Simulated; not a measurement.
Records of electronic-structure calculations.

```yaml
crystal:
  lattice:
    - [6.8787796, 0.0, 0.0]
    - [0.0, 7.3606757, 0.0]
    - [-5.2366326, 0.0, 6.9191291]
  atoms:
    - { symbol: Sr, position: [0.17771877, 0.65613278, 0.27848] }
    - { symbol: Sr, position: [0.82228123, 0.15613278, 0.22152] }
    - { symbol: Sr, position: [0.82228123, 0.34386722, 0.72152] }
    - { symbol: Sr, position: [0.17771877, 0.84386722, 0.77848] }
    - { symbol: Se, position: [0.69162351, 0.66470906, 0.30622333] }
    - { symbol: Se, position: [0.30837649, 0.16470906, 0.19377667] }
    - { symbol: Se, position: [0.30837649, 0.33529094, 0.69377667] }
    - { symbol: Se, position: [0.69162351, 0.83529094, 0.80622333] }
    - { symbol: O, position: [0.40978544, 0.71553231, 0.12315025] }
    - { symbol: O, position: [0.59021456, 0.21553231, 0.37684975] }
    - { symbol: O, position: [0.59021456, 0.28446769, 0.87684975] }
    - { symbol: O, position: [0.40978544, 0.78446769, 0.62315025] }
    - { symbol: O, position: [0.67165714, 0.61099048, 0.48134777] }
    - { symbol: O, position: [0.32834286, 0.11099048, 0.01865223] }
    - { symbol: O, position: [0.32834286, 0.38900952, 0.51865223] }
    - { symbol: O, position: [0.67165714, 0.88900952, 0.98134777] }
    - { symbol: O, position: [0.80850692, 0.99650042, 0.75253377] }
    - { symbol: O, position: [0.19149308, 0.49650042, 0.74746623] }
    - { symbol: O, position: [0.19149308, 0.00349958, 0.24746623] }
    - { symbol: O, position: [0.80850692, 0.50349958, 0.25253377] }
    - { symbol: O, position: [0.88578659, 0.66258738, 0.88531195] }
    - { symbol: O, position: [0.11421341, 0.16258738, 0.61468805] }
    - { symbol: O, position: [0.11421341, 0.33741262, 0.11468805] }
    - { symbol: O, position: [0.88578659, 0.83741262, 0.38531195] }
basis:
  ecutwfc: 500
  xc_grid: 2
hamiltonian:
  xc: r2scan
  pseudopotentials: { kind: paw, paw: { folder: soft_1 } }
kpoints:
  mp_grid: { grid: [5, 4, 4] }
scf:
  occupations: { method: fermi_dirac, width: 0.01 }
  max_iter: 150
output:
  forces: true
  stress: true
relax:
  f_tol: 0.01
  max_steps: 60
  cell: {}
checkpoint:
  write: "../r2scan.run"
  compress: false
  write_wavefunctions: false
  write_every: 100000
# title: SrSeO4 (P2_1/c): relaxation for a chemical potential
# method: plane-wave PAW DFT, r2SCAN; relaxation of a reference phase for chemical potentials; PAW set soft_1
# program: unnamed code
# settings: cutoff 500 eV, 5×4×4 k-mesh, smearing width 0.01 eV, PAW set soft 1
# cost: 1 run, 4.7 min in all on 4 threads of Arm Neoverse V1, shared host (the runs of this entry)
# formation energy from Sr (fcc), Se (trigonal (grey) selenium) and O (O2 molecule): -1.858 eV/atom
# volume per atom, start and end: 14.60 and 14.56 Å³
# cell vectors at the end, lengths: 6.868, 7.356, 8.662 Å
```

Measured cost of this study's runs, whether or not they are used above (cutoff 500 eV), all on 2 threads of Arm Neoverse V2, shared host:

| run | level | formula | atoms | k-mesh | wall time |
| --- | --- | --- | --- | --- | --- |
| cell relaxation | r2SCAN | Sr | 1 | 11×11×11 | 8.9 s |
| relaxation of atoms | r2SCAN, spin-polarised | O | 2 | 1×1×1 | 3.1 min |
| cell relaxation | r2SCAN | Se | 3 | 7×7×6 | 67 s |

[Logs are printed without paths, hosts, clocks, repeated set-up lines and the standing remarks that a program may print on its own settings, such as how far it seeks lower states.]

[Hosts, paths, dates, database ids (printed as entryN), source tags and the programs' standing remarks are cut or masked in the printed files.]
